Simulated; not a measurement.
# Al2O3: deformation potentials from strained cells

Wanted: volume and shear deformation potentials of Al2O3, with elastic constants from the same runs. The cell was relaxed beforehand at this level; its volume lies 2.9 % under that of the starting entry.

Method: DFT PBEsol, scalar-relativistic, plane waves, PAW; PAW set soft_1.

## (1) The structure

Symmetry: Cmcm, No. 63, orthorhombic system. The conventional cell has a = 2.663 Å, b = 8.873 Å, c = 6.930 Å, α = 90.00°, β = 90.00°, γ = 90.00°. Al has 6 O at 1.87 to 1.97 Å nearest. Al has 6 O at 1.87 to 2.05 Å nearest. Nearest to O lie 4 Al at 1.87 to 2.05 Å. O has 4 Al at 1.87 to 1.97 Å nearest. Farther neighbours and most contacts between anions are not listed.

## (2) Tighter thresholds

The runs that follow take small differences, which need a base closer to rest than an ordinary relaxation gives.

Contents of input.yaml:

```yaml
crystal:
  lattice:
    - [1.3315660973, -4.4362975564, 0.0]
    - [1.3315660973, 4.4362975564, 0.0]
    - [0.0, 0.0, 6.929739055]
  atoms:
    - { symbol: Al, position: [0.0, 0.0, 0.5] }
    - { symbol: Al, position: [0.2473808146, 0.7526191854, 0.75] }
    - { symbol: Al, position: [0.7526191854, 0.2473808146, 0.25] }
    - { symbol: Al, position: [0.0, 0.0, 0.0] }
    - { symbol: O, position: [0.6357930181, 0.3642069819, 0.9233885777] }
    - { symbol: O, position: [0.8951956951, 0.1048043049, 0.75] }
    - { symbol: O, position: [0.3642069819, 0.6357930181, 0.0766114223] }
    - { symbol: O, position: [0.3642069819, 0.6357930181, 0.4233885777] }
    - { symbol: O, position: [0.1048043049, 0.8951956951, 0.25] }
    - { symbol: O, position: [0.6357930181, 0.3642069819, 0.5766114223] }
kpoints:
  mp_grid: { grid: [8, 8, 4] }
hamiltonian:
  xc: pbesol
  pseudopotentials: { kind: paw, paw: { folder: soft_1 }, xc_functional: pbe }
scf:
  occupations: { method: fixed }
output:
  forces: true
  stress: true
  eigenvalues: true
basis:
  ecutwfc: 600.0
relax:
  adjacent_minimum: "off"
  f_tol: 0.001
  max_steps: 60
  cell: { stress_tol: 0.01 }
```

On the command line:

```bash
dft run input.yaml --threads 4 --pin off --max-ram 16384MiB --backend cpu --events-out ev --progress --plain --runs-dir out
```

Numbers of over 12 decimals in the logs are rounded to 6 here.

Log:

```text
Engine: dft, aarch64-unknown-linux-gnu
Pseudopotentials: kind: paw
Pseudopotential: Al, paw, valence charge 3, recommended cutoff 420 eV (normal), soft_1/Al.paw
Pseudopotential: O, paw, valence charge 6, recommended cutoff 420 eV (normal), soft_1/O.paw
Functional definition: PBEsol
  exchange = pbesol_x
  correlation = pbesol_c
Crystal: 10 atoms, lattice volume = 81.871 Å³
[...]
- { symbol: Al, position: [0.0, 0.0, 0.0] }
    - { symbol: O, position: [0.6357930181, 0.3642069819, 0.923389] }
    - { symbol: O, position: [0.8951956951, 0.104804, 0.750000] }
    - { symbol: O, position: [0.3642069819, 0.6357930181, 0.0766114223] }
    - { symbol: O, position: [0.3642069819, 0.6357930181, 0.423389] }
    - { symbol: O, position: [0.104804, 0.8951956951, 0.25] }
    - { symbol: O, position: [0.6357930181, 0.3642069819, 0.576611] }
[key lines of the parts left out:]
SCF converged after 5 iterations
Free energy (F): -5476.279148 eV
Fermi energy:    9.306403 eV
P = ⅓ Tr σ = -0.0007 GPa (-0.007 kbar)
```

Wall time 8.9 s (4 threads of Arm Neoverse V1, shared host); peak memory 0.61 GiB; 35 s of CPU time.

Little changed from the start: no atom moved by 0.005 Å and no cell edge by 0.1 %.

This step gave:

- free energy: -5476.2791 eV
- pressure: -7.15e-4 GPa
- energy per atom: -547.6279 eV
- volume per atom: 8.187 Å³/atom
- VBM k: 0, 0, 0
- CBM k: 0, 0, 0
- gap on the ground-state mesh: 4.480 eV
- direct gap on the ground-state mesh: 4.480 eV

## (3) Curvature at the band edges

Central differences along 13 directions give the curvature at each extremum. Two step lengths are used, which the caption names.

input.yaml, the sections that differ from step 2:

```yaml
scf:
  occupations: { method: gaussian, width: 0.01 }
  n_extra_bands: 16
output:
  eigenvalues: true
  eigenstates:
    kpoints:
      - [0.0, 0.0, 0.0]
      - [0.001695403, 0.001695403, 0.0]
      - [-0.005648469, 0.005648469, 0.0]
      - [0.0, 0.0, 0.008823218]
      - [-0.00279524, 0.005192902, 0.0]
      - [0.005192902, -0.00279524, 0.0]
      - [0.001198831, 0.001198831, 0.006238957]
      - [0.001198831, 0.001198831, -0.006238957]
      [... 98 more points cut here ...]
checkpoint:
  read: start.run
  write: ck
  compress: false
  write_wavefunctions: false
  write_every: 100000
# crystal, kpoints, hamiltonian, basis: as in step 2
# relax: removed
```

Log:

```text
Warning: checkpoint.read: basis.xc_grid differs: saved 2, current 1 (points along each axis for each point of the dense box; where the key is left out runs that use forces, runs that use the stress, dielectric runs by a finite field, finite-displacement phonons, runs of phonons.displacement_patterns under a GGA or a meta-GGA, phonons by method: dfpt, dielectric runs by the response, runs on support functions, runs on [...]
[...]
--- Band table (eV; the first three rows and the last of 63) ---
  k-point 0: bands = [... 20 lower, 7.9153, 8.2463, 8.4899, 9.3064, 13.7864, 15.8722, 17.9938, 18.0693, ... 12 higher]
  k-point 1: bands = [... 20 lower, 7.8904, 7.9616, 8.4645, 8.8688, 14.2507, 15.7794, 17.7069, 18.6483, ... 12 higher]
  k-point 2: bands = [... 20 lower, 7.9862, 7.9862, 8.4375, 8.4375, 15.1513, 15.1513, 18.0565, 18.0565, ... 12 higher]
  k-point 62: bands = [... 20 lower, 8.0023, 8.0023, 8.1951, 8.1951, 16.1496, 16.1496, 17.0444, 17.0444, ... 12 higher]
[key lines of the parts left out:]
SCF converged after 6 iterations
Free energy (F): -5476.279161 eV
Fermi energy:    11.546387 eV
```

The job ended after 9.1 s (4 threads; peak memory 0.6 GiB; 36 s of CPU time).

This step gave:

```
free energy                     : -5476.2792 eV
gap                             : 4.48 eV
least direct gap at the extrema : 4.48 eV
```

Principal masses from central differences at 0.008 and 0.03 1/Å; none where several bands meet, where no mass tensor could be fitted or where the gap at the point is too small for a parabola. Band extrema:

```
      band  point  k1  k2  k3  valleys in the zone  degeneracy  E - E_VBM (eV)  direct gap there (eV)  m1 (m_e)  m2 (m_e)  m3 (m_e)  DOS mass of one valley (m_e)  conductivity mass (m_e)  non-parabolicity (1/eV)
conduction      Γ   0   0   0                    1           1            4.48                   4.48     0.319     0.367     0.382                         0.355                    0.354                        -
   valence      Γ   0   0   0                    1           1               0                   4.48         -         -         -                             -                        -                        -
```

The refined gap is 4.480 eV, within a few meV of the value on the ground-state mesh.

## (4) Strained cell: uniform, +0.5 %

Uniform scaling of the cell gives the volume potentials and the stiffness against it.

The cell differs from the one that the last finished run ended in (a 4.632 → 4.655 Å, b 4.632 → 4.655 Å, c 6.930 → 6.964 Å).

Contents of input.yaml:

```yaml
crystal:
  lattice:
    - [1.3382239278, -4.4584790442, 0.0]
    - [1.3382239278, 4.4584790442, 0.0]
    - [0.0, 0.0, 6.9643877503]
  atoms:
    - { symbol: Al, position: [0.0, 0.0, 0.5] }
    - { symbol: Al, position: [0.2473808146, 0.7526191854, 0.75] }
    - { symbol: Al, position: [0.7526191854, 0.2473808146, 0.25] }
    - { symbol: Al, position: [0.0, 0.0, 0.0] }
    - { symbol: O, position: [0.6357930181, 0.3642069819, 0.9233885777] }
    - { symbol: O, position: [0.8951956951, 0.1048043049, 0.75] }
    - { symbol: O, position: [0.3642069819, 0.6357930181, 0.0766114223] }
    - { symbol: O, position: [0.3642069819, 0.6357930181, 0.4233885777] }
    - { symbol: O, position: [0.1048043049, 0.8951956951, 0.25] }
    - { symbol: O, position: [0.6357930181, 0.3642069819, 0.5766114223] }
kpoints:
  mp_grid: { grid: [6, 6, 2] }
hamiltonian:
  xc: pbesol
  pseudopotentials: { kind: paw, paw: { folder: soft_1 }, xc_functional: pbe }
scf:
  occupations: { method: gaussian, width: 0.01 }
  n_extra_bands: 10
output:
  forces: true
  stress: true
  eigenvalues: true
  eigenstates: { kpoints: [[0.0, 0.0, 0.0], [0.0, 0.0, 0.0]] }
  write_potential: true
  volumetric_format: npy
basis:
  ecutwfc: 600.0
relax:
  adjacent_minimum: "off"
  f_tol: 0.002
  max_steps: 30
```

Log:

```text
[...]
- { symbol: Al, position: [0.752709, 0.247291, 0.25] }
    - { symbol: Al, position: [0, 0, 0] }
    - { symbol: O, position: [0.635204, 0.364796, 0.923250] }
    - { symbol: O, position: [0.894224, 0.105776, 0.750000] }
    - { symbol: O, position: [0.364796, 0.635204, 0.076750] }
    - { symbol: O, position: [0.364796, 0.635204, 0.423250] }
    - { symbol: O, position: [0.105776, 0.894224, 0.25] }
    - { symbol: O, position: [0.635204, 0.364796, 0.576750] }
[key lines of the parts left out:]
SCF converged after 4 iterations
Free energy (F): -5476.261707 eV
Fermi energy:    11.246634 eV
P = ⅓ Tr σ = -3.2359 GPa (-32.359 kbar)
```

Elapsed: 8.7 s, on 4 threads; peak memory 0.51 GiB; 33 s of CPU time.

The steps of the relaxation:

```
step  energy less that of the first step (eV)  largest force component (eV/Å)
   1                                   0.0000                          0.0964
   2                                  -0.0008                          0.0750
   3                                  -0.0014                          0.0137
   4                                  -0.0015                          0.0024
   5                                  -0.0015                          0.0006
```

The run keeps the 8 symmetry operations that it works with, so distortions that break them were not tested.

Final coordinates:

```
Al O
1.0
     1.33822   -4.45848    0.00000
     1.33822    4.45848    0.00000
     0.00000    0.00000    6.96439
Al O
4 6
Direct
  0.00000 0.00000 0.50000
  0.24729 0.75271 0.75000
  0.75271 0.24729 0.25000
  0.00000 0.00000 0.00000
  0.63520 0.36480 0.92325
  0.89422 0.10578 0.75000
  0.36480 0.63520 0.07675
  0.36480 0.63520 0.42325
  0.10578 0.89422 0.25000
  0.63520 0.36480 0.57675
```

A gap read on the k-mesh alone can miss the band edges.

From the run's Fermi level; bands 1 to 24 are filled. Levels at the listed points:

```
k1  k2  k3  band 22 (eV)  band 23 (eV)  band 24 (eV)  band 25 (eV)  band 26 (eV)  band 27 (eV)
 0   0   0        -3.176        -2.968        -2.151         2.151         4.279         6.422
 0   0   0        -3.176        -2.968        -2.151         2.151         4.279         6.422
```

The pressure is -3.24 GPa.

## (5) Strained cell: uniform, -0.5 %

The opposite sign, so that central differences cancel the even orders.

The cell differs from the one that the last finished run ended in (a 4.655 → 4.609 Å, b 4.655 → 4.609 Å, c 6.964 → 6.895 Å).

input.yaml, as its differences from that of step 4:

```diff
@@ -2,5 +2,5 @@
   lattice:
-    - [1.3382239278, -4.4584790442, 0.0]
-    - [1.3382239278, 4.4584790442, 0.0]
-    - [0.0, 0.0, 6.9643877503]
+    - [1.3249082668, -4.4141160686, 0.0]
+    - [1.3249082668, 4.4141160686, 0.0]
+    - [0.0, 0.0, 6.8950903597]
   atoms:
```

Log:

```text
[...]
Crystal: 10 atoms, lattice volume = 80.649 Å³
Basis set: ecut = 600 eV, 2691 PW (Γ), exchange–correlation on 80×80×120 points (8 copies of the dense FFT grid, shifted against one another)
Bands: 34, of which v1, the nominal top of the filled ones, is band 24 counted from 1 (23 counted from 0)
Symmetry: 8 space group operations
[...]
- { symbol: Al, position: [0.752529, 0.247471, 0.25] }
    - { symbol: Al, position: [0, 0, 0] }
    - { symbol: O, position: [0.636361, 0.363639, 0.923549] }
    - { symbol: O, position: [0.896150, 0.103850, 0.750000] }
    - { symbol: O, position: [0.363639, 0.636361, 0.076451] }
    - { symbol: O, position: [0.363639, 0.636361, 0.423549] }
    - { symbol: O, position: [0.103850, 0.896150, 0.25] }
    - { symbol: O, position: [0.636361, 0.363639, 0.576451] }
[key lines of the parts left out:]
SCF converged after 4 iterations
Free energy (F): -5476.261373 eV
Fermi energy:    11.853672 eV
P = ⅓ Tr σ = 3.4629 GPa (34.629 kbar)
```

The job ended after 8.4 s (4 threads; peak memory 0.51 GiB; 32 s of CPU time).

Relaxation path:

```
step  energy less that of the first step (eV)  largest force component (eV/Å)
   1                                   0.0000                          0.1035
   2                                  -0.0008                          0.0797
   3                                  -0.0015                          0.0131
   4                                  -0.0015                          0.0024
   5                                  -0.0015                          0.0006
```

The run keeps the 8 symmetry operations that it works with, so distortions that break them were not tested.

The relaxed structure:

```xyz
10
Lattice="1.3249 -4.4141 0.0000 1.3249 4.4141 0.0000 0.0000 0.0000 6.8951" Properties=species:S:1:pos:R:3 pbc="T T T"
Al    0.0000    0.0000    3.4475
Al    1.3249    2.2294    5.1713
Al    1.3249   -2.2294    1.7238
Al    0.0000    0.0000    0.0000
O     1.3249   -1.2038    6.3680
O     1.3249   -3.4973    5.1713
O     1.3249    1.2038    0.5271
O     1.3249    1.2038    2.9204
O     1.3249    3.4973    1.7238
O     1.3249   -1.2038    3.9747
```

From the run's Fermi level; bands 1 to 24 are filled. Levels at the listed points:

```
k1  k2  k3  band 22 (eV)  band 23 (eV)  band 24 (eV)  band 25 (eV)  band 26 (eV)  band 27 (eV)
 0   0   0        -3.426        -3.146         -2.33          2.33         4.371         6.473
 0   0   0        -3.426        -3.146         -2.33          2.33         4.371         6.473
```

The pressure is 3.46 GPa.

From the first step to the last the energy fell by 0.001 eV, and the largest move was 0.008 Å (O6 and 1 other atom alike).

## (6) Strained cell: along x, +0.5 %

A stretch along x gives the potentials and stresses for that axis.

input.yaml, as its differences from that of step 5:

```diff
@@ -2,5 +2,5 @@
   lattice:
-    - [1.3249082668, -4.4141160686, 0.0]
-    - [1.3249082668, 4.4141160686, 0.0]
-    - [0.0, 0.0, 6.8950903597]
+    - [1.3382239278, -4.4362975564, 0.0]
+    - [1.3382239278, 4.4362975564, 0.0]
+    - [0.0, 0.0, 6.929739055]
   atoms:
```

Log:

```text
[...]
Crystal: 10 atoms, lattice volume = 82.280 Å³
Basis set: ecut = 600 eV, 2743 PW (Γ), exchange–correlation on 80×80×120 points (8 copies of the dense FFT grid, shifted against one another)
Bands: 34, of which v1, the nominal top of the filled ones, is band 24 counted from 1 (23 counted from 0)
Symmetry: 8 space group operations
[...]
- { symbol: Al, position: [0.752141, 0.247859, 0.250000] }
    - { symbol: Al, position: [0, 0, 0] }
    - { symbol: O, position: [0.635795, 0.364205, 0.923703] }
    - { symbol: O, position: [0.895323, 0.104677, 0.75] }
    - { symbol: O, position: [0.364205, 0.635795, 0.076297] }
    - { symbol: O, position: [0.364205, 0.635795, 0.423703] }
    - { symbol: O, position: [0.104677, 0.895323, 0.250000] }
    - { symbol: O, position: [0.635795, 0.364205, 0.576297] }
[key lines of the parts left out:]
SCF converged after 2 iterations
Free energy (F): -5476.270342 eV
Fermi energy:    11.436970 eV
P = ⅓ Tr σ = -1.3723 GPa (-13.723 kbar)
```

Elapsed: 8.2 s, on 4 threads; peak memory 0.51 GiB; 31 s of CPU time.

No atom moved by 0.005 Å in the relaxation.

From the run's Fermi level; bands 1 to 24 are filled. Levels at the listed points:

```
k1  k2  k3  band 22 (eV)  band 23 (eV)  band 24 (eV)  band 25 (eV)  band 26 (eV)  band 27 (eV)
 0   0   0        -3.235        -2.988        -2.195         2.195         4.256          6.45
 0   0   0        -3.235        -2.988        -2.195         2.195         4.256          6.45
```

## (7) Strained cell: along x, -0.5 %

The same strain reversed: the difference of the two runs gives the linear term.

input.yaml, as its differences from that of step 6:

```diff
@@ -2,4 +2,4 @@
   lattice:
-    - [1.3382239278, -4.4362975564, 0.0]
-    - [1.3382239278, 4.4362975564, 0.0]
+    - [1.3249082668, -4.4362975564, 0.0]
+    - [1.3249082668, 4.4362975564, 0.0]
     - [0.0, 0.0, 6.929739055]
```

Log:

```text
[...]
Crystal: 10 atoms, lattice volume = 81.462 Å³
Basis set: ecut = 600 eV, 2719 PW (Γ), exchange–correlation on 80×80×120 points (8 copies of the dense FFT grid, shifted against one another)
Bands: 34, of which v1, the nominal top of the filled ones, is band 24 counted from 1 (23 counted from 0)
Symmetry: 8 space group operations
[...]
- { symbol: Al, position: [0.753079, 0.246921, 0.25] }
    - { symbol: Al, position: [0, 0, 0.0] }
    - { symbol: O, position: [0.635800, 0.364200, 0.923107] }
    - { symbol: O, position: [0.895102, 0.104898, 0.750000] }
    - { symbol: O, position: [0.364200, 0.635800, 0.076893] }
    - { symbol: O, position: [0.364200, 0.635800, 0.423107] }
    - { symbol: O, position: [0.104898, 0.895102, 0.25] }
    - { symbol: O, position: [0.635800, 0.364200, 0.576893] }
[key lines of the parts left out:]
SCF converged after 4 iterations
Free energy (F): -5476.270240 eV
Fermi energy:    11.657348 eV
P = ⅓ Tr σ = 1.4000 GPa (14.000 kbar)
```

Elapsed: 7 s, on 4 threads; peak memory 0.51 GiB; 26 s of CPU time.

Hardly anything moved in the relaxation; the energy changed by under 0.2 meV an atom.

From the run's Fermi level; bands 1 to 24 are filled. Levels at the listed points:

```
k1  k2  k3  band 22 (eV)  band 23 (eV)  band 24 (eV)  band 25 (eV)  band 26 (eV)  band 27 (eV)
 0   0   0        -3.365        -3.124        -2.285         2.285         4.396         6.444
 0   0   0        -3.365        -3.124        -2.285         2.285         4.396         6.444
```

## (8) Strained cell: along y, +0.5 %

A stretch along y gives the potentials and stresses for that axis.

The cell differs from the one that the last finished run ended in (a 4.630 → 4.653 Å, b 4.630 → 4.653 Å).

input.yaml, as its differences from that of step 7:

```diff
@@ -2,4 +2,4 @@
   lattice:
-    - [1.3249082668, -4.4362975564, 0.0]
-    - [1.3249082668, 4.4362975564, 0.0]
+    - [1.3315660973, -4.4584790442, 0.0]
+    - [1.3315660973, 4.4584790442, 0.0]
     - [0.0, 0.0, 6.929739055]
```

Log:

```text
[...]
Crystal: 10 atoms, lattice volume = 82.280 Å³
Basis set: ecut = 600 eV, 2755 PW (Γ), exchange–correlation on 80×80×120 points (8 copies of the dense FFT grid, shifted against one another)
Bands: 34, of which v1, the nominal top of the filled ones, is band 24 counted from 1 (23 counted from 0)
Symmetry: 8 space group operations
[...]
- { symbol: Al, position: [0.752652, 0.247348, 0.250000] }
    - { symbol: Al, position: [0, 0, 0] }
    - { symbol: O, position: [0.635560, 0.364440, 0.923428] }
    - { symbol: O, position: [0.894688, 0.105312, 0.75] }
    - { symbol: O, position: [0.364440, 0.635560, 0.076572] }
    - { symbol: O, position: [0.364440, 0.635560, 0.423428] }
    - { symbol: O, position: [0.105312, 0.894688, 0.250000] }
    - { symbol: O, position: [0.635560, 0.364440, 0.576572] }
[key lines of the parts left out:]
SCF converged after 4 iterations
Free energy (F): -5476.271179 eV
Fermi energy:    11.455195 eV
P = ⅓ Tr σ = -1.0840 GPa (-10.840 kbar)
```

It took 8.6 s on 4 threads; peak memory 0.51 GiB; 33 s of CPU time.

From the run's Fermi level; bands 1 to 24 are filled. Levels at the listed points:

```
k1  k2  k3  band 22 (eV)  band 23 (eV)  band 24 (eV)  band 25 (eV)  band 26 (eV)  band 27 (eV)
 0   0   0        -3.242        -3.071         -2.21          2.21         4.332         6.471
 0   0   0        -3.242        -3.071         -2.21          2.21         4.332         6.471
```

(Continued in part 2 of 2.)

[Launcher and loader lines and one remark on files are left out of these logs.]

[Logs are printed without paths, hosts, clocks, repeated set-up lines and the standing remarks that a program may print on its own settings, such as how far it seeks lower states.]

[Hosts, paths, dates, database ids (printed as entryN), source tags and the programs' standing remarks are cut or masked in the printed files.]
